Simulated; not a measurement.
## Collinear magnetic orders of FeI2

Aim: find out whether FeI2 carries moments, and which collinear order costs least.

Method: PBEsol with U = 4.5 eV on Fe d; plane-wave spin-polarised DFT, collinear, default PAW files, self-consistent single point.

## (1) The structure

It takes space group P-3m1 (No. 164, trigonal). Conventional cell: a = 4.038 Å, b = 4.038 Å, c = 7.041 Å, α = 90.00°, β = 90.00°, γ = 120.00°. Nearest to Fe lie 6 I at 2.83 Å. Nearest to I lie 3 Fe at 2.83 Å. Farther neighbours and most contacts between anions are not listed.

As a file:

```cif
data_structure
_symmetry_space_group_name_H-M 'P 1'
_symmetry_Int_Tables_number 1
_cell_length_a 4.0376
_cell_length_b 4.0376
_cell_length_c 7.0406
_cell_angle_alpha 90.000
_cell_angle_beta 90.000
_cell_angle_gamma 120.000
_cell_volume 99.40
loop_
_atom_site_label
_atom_site_type_symbol
_atom_site_fract_x
_atom_site_fract_y
_atom_site_fract_z
_atom_site_occupancy
Fe1 Fe 0.00000 0.00000 0.00000 1
I2 I 0.33333 0.66667 0.22716 1
I3 I 0.66667 0.33333 0.77284 1
```

## (2) Start 1: ferro +

The first start has every moment pointing the same way.

Input file input.yaml:

```yaml
crystal:
  lattice:
    - [4.0375650635, 0.0, 0.0]
    - [-2.0187825317, 3.4966339144, 0.0]
    - [0.0, 0.0, 7.04060131]
  atoms:
    - { symbol: Fe, position: [0.0, 0.0, 0.0], spin: 4.0 }
    - { symbol: I, position: [0.33333333, 0.66666667, 0.2271585] }
    - { symbol: I, position: [0.66666667, 0.33333333, 0.7728415] }
magnetization:
  spin_polarized: true
kpoints:
  mp_grid: { grid: [10, 10, 6] }
hamiltonian:
  xc: pbesol
  hubbard:
    sites: [{ species: Fe, l: d, u_eff: 4.5 }]
    projectors: ortho-atomic
scf:
  occupations: { method: fermi_dirac, width: 0.05 }
checkpoint:
  write: ground.run
  compress: false
  write_wavefunctions: false
  write_every: 100000
```

Launch:

```console
$ dft run input.yaml --threads 4 --pin off --max-ram 8192MiB --backend cpu --events-out ev --progress --plain --runs-dir out
```

Numbers of over 12 decimals in the logs are rounded to 6 here.

Log:

```text
Engine: dft, aarch64-unknown-linux-gnu
Pseudopotentials: kind: paw
Pseudopotential: Fe, paw, valence charge 16, recommended cutoff 420 eV (normal), Fe.paw
Pseudopotential: I, paw, valence charge 17, recommended cutoff 420 eV (normal), I.paw
Functional definition: PBEsol
  exchange = pbesol_x
  correlation = pbesol_c
Crystal: 3 atoms, lattice volume = 99.398 Å³
Basis set: ecut = 420 eV, 1955 PW (Γ)
Bands: 33, of which v1, the nominal top of the filled ones, is band 25 counted from 1 (24 counted from 0)
Symmetry: 12 space group operations
Space group: P-3m1 (ITA 164), of the structure as read, at distance tolerance 4.6e-5 Å
Magnetic group: BNS 164.85 (UNI 1315), of the structure as read, at distance tolerance 4.6e-5 Å
k-points: 72 of 600
Non-local potential: Fe, projectors of the file, l = 0: 3, l = 1: 2, l = 2: 3, l = 3: 1
Non-local potential: I, projectors of the file, l = 0: 2, l = 1: 2, l = 2: 2, l = 3: 2
PAW form: soft (Blöchl's): semilocal exchange-correlation on the pseudo side does not see the compensation charge
PAW frozen core: Fe, regenerated for the run's functional, and the local potential with it (the file was generated under x = pbe(κ = 0.804, μ = 0.219515), c = pbe(β = 0.066725))
PAW frozen core: I, regenerated for the run's functional, and the local potential with it (the file was generated under x = pbe(κ = 0.804, μ = 0.219515), c = pbe(β = 0.066725))
PAW one-centre angular grid: Fe, 590 points (default); XC on 64 Gauss nodes
PAW one-centre angular grid: I, 590 points (default); XC on 64 Gauss nodes
Initial density: superposition of atomic densities (chi_scale 0.1, normalization cell, long waves kept (reshape's long-wave potential 0.12 eV rms))
Starting moments: Σ|m| = 4 μB on 1 of 3 sites
Initial wavefunctions: pseudopotential atomic-orbital guess
Functional: x = pbesol(κ = 0.804, μ = 0.123457), c = pbesol(β = 0.046)
SCF iter   1: F=—  HF=-19314.122385 eV  |F-HF|=—  |Δ(HF+E_count)|=         —  Δρ=2.16e-1 (↑3.04e-2 ↓2.16e-1)  dr2=7.99e1  dr2_m=9.41e0  M=0.996 μB ∫|m|=1.349 μB  β_m=0.30  ethr=3.10e-3  ⟨swp⟩=7.9  Hψ=21918  notcnv=0  defer=3
preconditioner: auto → Kerker (q_TF=auto, 2.433 Å⁻¹)  [metal: Δε(μ)=0.010 eV  Ē_g=10.175 eV  σ=0.050 eV  W_gap=0.05  n_scr=22 (ndim 8)  ℏωp=17.5 eV  f_vac=0.145  D(μ)=3.86/eV (n_scr^D=34)]
spin=Collinear: Kerker preconditioning applied to the charge; magnetization (m = ρ↑ − ρ↓) channel mixes plain (no charge-response kernel on spin).
SCF iter   2: F=—  HF=-19312.784124 eV  |F-HF|=—  |Δ(HF+E_count)|=    1.34e0  Δρ=7.71e-2 (↑4.31e-2 ↓7.71e-2)  dr2=8.10e0  dr2_m=5.33e-1  M=4.000 μB ∫|m|=4.026 μB  β_m=1.00  ethr=3.10e-3  ⟨swp⟩=4.0  Hψ=12736  notcnv=0  defer=201
SCF iter   3: F=—  HF=-19311.231507 eV  |F-HF|=—  |Δ(HF+E_count)|=    1.55e0  Δρ=2.93e-2 (↑2.36e-2 ↓2.93e-2)  dr2=1.80e0  dr2_m=1.23e-2  M=4.000 μB ∫|m|=4.036 μB  β_m=1.00  ethr=3.10e-3  ⟨swp⟩=3.1  Hψ=10912  notcnv=0  defer=214
SCF iter   4: F=—  HF=-19311.209461 eV  |F-HF|=—  |Δ(HF+E_count)|=   2.20e-2  Δρ=1.60e-2 (↑8.60e-3 ↓1.60e-2)  dr2=7.51e-1  dr2_m=3.11e-2  M=3.999 μB ∫|m|=4.011 μB  β_m=0.30  ethr=3.10e-3  ⟨swp⟩=3.1  Hψ=10653  notcnv=0  defer=242
SCF iter   5: F=—  HF=-19311.285033 eV  |F-HF|=—  |Δ(HF+E_count)|=   7.56e-2  Δρ=5.32e-3 (↑5.20e-3 ↓5.32e-3)  dr2=5.07e-2  dr2_m=1.85e-2  M=4.000 μB ∫|m|=4.020 μB  β_m=1.00  ethr=1.50e-3  ⟨swp⟩=3.1  Hψ=8136  notcnv=0  defer=261
SCF iter   6: F=—  HF=-19311.403644 eV  |F-HF|=—  |Δ(HF+E_count)|=   1.19e-1  Δρ=3.20e-3 (↑2.28e-3 ↓3.20e-3)  dr2=4.29e-2  dr2_m=7.44e-4  M=4.000 μB ∫|m|=4.020 μB  β_m=1.00  ethr=1.01e-4  ⟨swp⟩=2.1  Hψ=7764  notcnv=0  defer=261
SCF iter   7: F=—  HF=-19311.485179 eV  |F-HF|=—  |Δ(HF+E_count)|=   8.15e-2  Δρ=2.05e-3 (↑2.05e-3 ↓1.90e-3)  dr2=8.73e-3  dr2_m=1.38e-3  M=4.000 μB ∫|m|=4.018 μB  β_m=0.30  ethr=8.58e-5  ⟨swp⟩=2.5  Hψ=7444  notcnv=0  defer=261
SCF iter   8: F=—  HF=-19311.541920 eV  |F-HF|=—  |Δ(HF+E_count)|=   5.67e-2  Δρ=4.32e-3 (↑2.06e-3 ↓4.32e-3)  dr2=4.02e-2  dr2_m=2.75e-3  M=4.000 μB ∫|m|=4.016 μB  β_m=0.30  ethr=1.75e-5  ⟨swp⟩=2.0  Hψ=10050  notcnv=0  defer=297
SCF iter   9: F=—  HF=-19311.571890 eV  |F-HF|=—  |Δ(HF+E_count)|=   3.00e-2  Δρ=1.83e-3 (↑1.60e-3 ↓1.83e-3)  dr2=4.62e-3  dr2_m=1.73e-3  M=4.000 μB ∫|m|=4.017 μB  β_m=1.00  ethr=1.75e-5  ⟨swp⟩=2.5  Hψ=8888  notcnv=0  defer=297
SCF iter  10: F=—  HF=-19311.592413 eV  |F-HF|=—  |Δ(HF+E_count)|=   2.05e-2  Δρ=1.01e-3 (↑4.88e-4 ↓1.01e-3)  dr2=4.42e-4  dr2_m=3.67e-4  M=4.000 μB ∫|m|=4.018 μB  β_m=1.00  ethr=9.24e-6  ⟨swp⟩=2.0  Hψ=8464  notcnv=0  defer=297
[...]
spin-set hold released at iteration 21 (site moments' squared step at or under half its running peak, from the soft ceiling on): the magnetisation degrees of freedom join the quasi-Newton model from the next iteration; the mixer history was flushed
[...]
SCF 1 converged in 32 iterations: F = -19311.650088 eV  dr2 = 2.75e-9
  greatest PAW one-centre occupation: 1.005 electrons in one spin orbital (limit 2), on the Fe atom at site 0 (counted from 0), in its partial waves of l = 1
Symmetry: 4 space group operations
k-points: 172 of 600
Initial density: read from a saved state, or passed on in memory by an earlier SCF of this step, an earlier step, the calling program or the single point that the run made first
Starting moments: Σ|m| = 4 μB on 1 of 3 sites; this step starts from the density that it was given
[...]
preconditioner: auto → Resta (q_TF=auto, 2.433 Å⁻¹)  ε∞=3.9  [insulator: Δε(μ)=2.169 eV  Ē_g=10.184 eV  σ=0.050 eV  W_gap=1.00  n_scr=22 (ndim 8)  ℏωp=17.5 eV  f_vac=0.158  D(μ)=0.00/eV (n_scr^D=0)  ε∞_Penn≈3.9]
spin=Collinear: Resta preconditioning applied to the charge; magnetization (m = ρ↑ − ρ↓) channel mixes plain (no charge-response kernel on spin).
[...]
SCF 2 converged in 9 iterations: F = -19312.384537 eV  dr2 = 5.50e-9
  greatest PAW one-centre occupation: 1.004 electrons in one spin orbital (limit 2), on the Fe atom at site 0 (counted from 0), in its partial waves of l = 1
[...]
preconditioner: auto → Resta (q_TF=auto, 2.433 Å⁻¹)  ε∞=3.9  [insulator: Δε(μ)=2.089 eV  Ē_g=10.191 eV  σ=0.050 eV  W_gap=1.00  n_scr=22 (ndim 8)  ℏωp=17.5 eV  f_vac=0.158  D(μ)=0.00/eV (n_scr^D=0)  ε∞_Penn≈3.9]
spin=Collinear: Resta preconditioning applied to the charge; magnetization (m = ρ↑ − ρ↓) channel mixes plain (no charge-response kernel on spin).
[...]
SCF iter   7: F=-19312.386793 eV  HF=-19312.386793 eV  |F-HF|=8.29e-9  |Δ(HF+E_count)|=  1.82e-11  Δρ=1.86e-6 (↑1.86e-6 ↓1.35e-6)  dr2=7.28e-9  dr2_m=1.61e-10  M=4.000 μB ∫|m|=4.007 μB  ethr=1.45e-11  ⟨swp⟩=1.6  Hψ=35631  notcnv=0
SCF 3 converged in 7 iterations: F = -19312.386793 eV  dr2 = 7.28e-9
iter 1 solved again at ethr=6.47e-7 eV; its pass at ethr=3.10e-3 eV (dr2=3.24e-4 eV) is discarded
SCF iter   1: F=—  HF=-19312.386792 eV  |F-HF|=—  |Δ(HF+E_count)|=         —  Δρ=2.00e-6 (↑2.00e-6 ↓1.34e-6)  dr2=8.36e-9  dr2_m=2.31e-10  M=4.000 μB ∫|m|=4.007 μB  β_m=0.30  ethr=6.47e-7  ⟨swp⟩=3.1  Hψ=81962  notcnv=0
eigensolver tolerance schedule: the retry pair's looser diagonalisation over-reported the residual by 38710.81 of it (diagonalisation noise at an unbounded share of the residual, at the tolerance the schedule requests for it); recorded, not acted on — ethr = c·dr2/N_el stays at c = 1.0e-1
preconditioner: auto → Resta (q_TF=auto, 2.433 Å⁻¹)  ε∞=3.9  [insulator: Δε(μ)=1.710 eV  Ē_g=10.223 eV  σ=0.050 eV  W_gap=1.00  n_scr=22 (ndim 8)  ℏωp=17.5 eV  f_vac=0.158  D(μ)=0.00/eV (n_scr^D=0)  ε∞_Penn≈3.9]
spin=Collinear: Resta preconditioning applied to the charge; magnetization (m = ρ↑ − ρ↓) channel mixes plain (no charge-response kernel on spin).
SCF iter   2: F=—  HF=-19312.386793 eV  |F-HF|=—  |Δ(HF+E_count)|=   1.26e-6  Δρ=5.81e-7 (↑5.81e-7 ↓5.67e-7)  dr2=1.74e-9  dr2_m=7.16e-11  M=4.000 μB ∫|m|=4.007 μB  β_m=0.37  ethr=1.67e-11  ⟨swp⟩=7.7  Hψ=47803  notcnv=0
SCF iter   3: F=-19312.386793 eV  HF=-19312.386793 eV  |F-HF|=1.60e-10  |Δ(HF+E_count)|=  3.97e-10  Δρ=2.88e-7 (↑1.91e-7 ↓2.88e-7)  dr2=2.63e-10  dr2_m=2.70e-11  M=4.000 μB ∫|m|=4.007 μB  ethr=3.49e-12  ⟨swp⟩=1.0  Hψ=28346  notcnv=0
SCF 4 converged in 3 iterations: F = -19312.386793 eV  dr2 = 2.63e-10
Symmetry: 2 space group operations
k-points: 304 of 600
Initial wavefunctions: those read from a saved state, or passed on in memory by an earlier step or the calling program
iter 1 solved again at ethr=1.00e-12 eV; its pass at ethr=2.00e-6 eV (dr2=2.64e-10 eV) is discarded
SCF iter   1: F=—  HF=-19312.386793 eV  |F-HF|=—  |Δ(HF+E_count)|=         —  Δρ=2.90e-7 (↑1.92e-7 ↓2.90e-7)  dr2=2.64e-10  dr2_m=2.71e-11  M=4.000 μB ∫|m|=4.007 μB  ethr=1.00e-12  ⟨swp⟩=1.0  Hψ=104495  notcnv=0
spin=Collinear: Resta preconditioning applied to the charge; magnetization (m = ρ↑ − ρ↓) channel mixes plain (no charge-response kernel on spin).
SCF iter   2: F=—  HF=-19312.386792 eV  |F-HF|=—  |Δ(HF+E_count)|=   8.69e-7  Δρ=2.64e-5 (↑2.00e-5 ↓2.64e-5)  dr2=1.34e-6  dr2_m=4.16e-8  M=4.000 μB ∫|m|=4.007 μB  ethr=2.00e-6  ⟨swp⟩=1.0  Hψ=68291  notcnv=0
SCF iter   3: F=—  HF=-19312.386793 eV  |F-HF|=—  |Δ(HF+E_count)|=   8.21e-7  Δρ=4.92e-6 (↑4.92e-6 ↓3.22e-6)  dr2=4.90e-8  dr2_m=4.31e-9  M=4.000 μB ∫|m|=4.007 μB  ethr=2.00e-10  ⟨swp⟩=2.5  Hψ=65402  notcnv=0
SCF iter   4: F=-19312.386793 eV  HF=-19312.386793 eV  |F-HF|=4.66e-10  |Δ(HF+E_count)|=   4.70e-8  Δρ=4.65e-7 (↑4.42e-7 ↓4.65e-7)  dr2=6.01e-10  dr2_m=2.12e-11  M=4.000 μB ∫|m|=4.007 μB  ethr=1.46e-10  ⟨swp⟩=1.0  Hψ=42827  notcnv=0
an SCF along what the orbitals of the run's state read of its open shells (or to have them read: on a GPU, or by another smearing), with 10 of the crystal's symmetry operations given up (304 k-points in place of 72), reached no lower state that the run goes on to. This is no proof of a minimum
SCF converged after 3 iterations
Magnetization: 4.0000 μB (27.0000 up, 23.0000 down)
Absolute magnetization: 4.0070 μB (∫|ρ↑−ρ↓|, with the PAW one-centre terms)
Spin contamination: 0.0097 ħ² per cell (⟨S²⟩ above its minimum at these occupations)
Per-site moments (μB) at R_I (Å): [(3.619320, 1.166131), (0.082958, 1.166131), (0.082958, 1.166131)]
Free energy (F): -19312.386793 eV
Harris-Foulkes:  -19312.386793 eV  (|F-HF|=1.60e-10)
Internal energy: -19312.386793 eV  (E = F + TS)
E sigma→0 (E₀):  -19312.386793 eV
Fermi energy:    7.229615 eV
--- Per-component energies (eV) ---
  E_band       = -1164.950178
  E_kinetic    = 717.432854
  E_local      = -8001.081435  (includes V_loc(G=0)·N_el)
  E_nonlocal   = 55.280703
  E_hartree    = 3808.948259
  E_xc         = -366.530397
  E_vxc        = -401.719284  (∫ρ·V_xc dr)
  E_hubbard    = 0.794732  (on-site DFT+U / exact-exchange correction)
  E_vhub       = -12.722446  (the Hubbard potential's part of the band-sum identity)
  E_paw        = -10814.014092  (= ΣΔE_a)
  E_vpaw       = -1140.038112  (= ΣTr[D̂ρ^β])
  E_aug_tail   = 0.000956  (compensation charges beyond the density's cutoff)
  E_ewald      = -4714.221859
  E_core_change = 1.003486  (= ΣΔE_core)
  E_smearing   = -0.000000  (= −TS)
  E_closure    = 0.000000  (closes the sum)
  Σ components = -19312.386793   (vs F -19312.386793, Δ=0.00e0)
--- Band table (eV; the first three rows and the last of 344) ---
  k-point 0 ↑: bands = [... 21 lower, 2.4329, 5.6963, 5.8194, 5.8621, 6.2497, 6.3077, 9.6170, 10.6227, ... 4 higher]
  k-point 1 ↑: bands = [... 21 lower, 2.5424, 5.4063, 5.8040, 5.8447, 6.2682, 6.3265, 9.8968, 10.6436, ... 4 higher]
  k-point 2 ↑: bands = [... 21 lower, 2.8271, 4.8184, 5.7763, 5.8162, 6.3021, 6.3611, 10.4159, 10.6865, ... 4 higher]
  k-point 171 ↓: bands = [... 21 lower, 4.8195, 5.0974, 8.1021, 8.7592, 8.8717, 9.8026, 10.1063, 11.2956, ... 4 higher]
Occupation matrices written to <dir>
```

Run time: 6.4 min. Hardware: 4 threads of Arm Neoverse V1, shared host; peak memory 4.4 GiB.

Site moment by atom:

```
atom  site moment (μB)
 Fe1              3.62
  I2              0.08
  I3              0.08
```

The run ends ferromagnetic, with moments up to 3.62 μB.

[end of part 1 of 2]

[Logs and program files are shortened in this print: banners, set-up blocks, solver, clock and traceback lines can be left out without a mark of their own.]

[Logs are printed without paths, hosts, clocks, repeated set-up lines and the standing remarks that a program may print on its own settings, such as how far it seeks lower states.]

[Hosts, paths, dates, database ids (printed as entryN), source tags and the programs' standing remarks are cut or masked in the printed files.]

[Where a cell is said to come from a database of computed structures, the database is the Materials Project.]
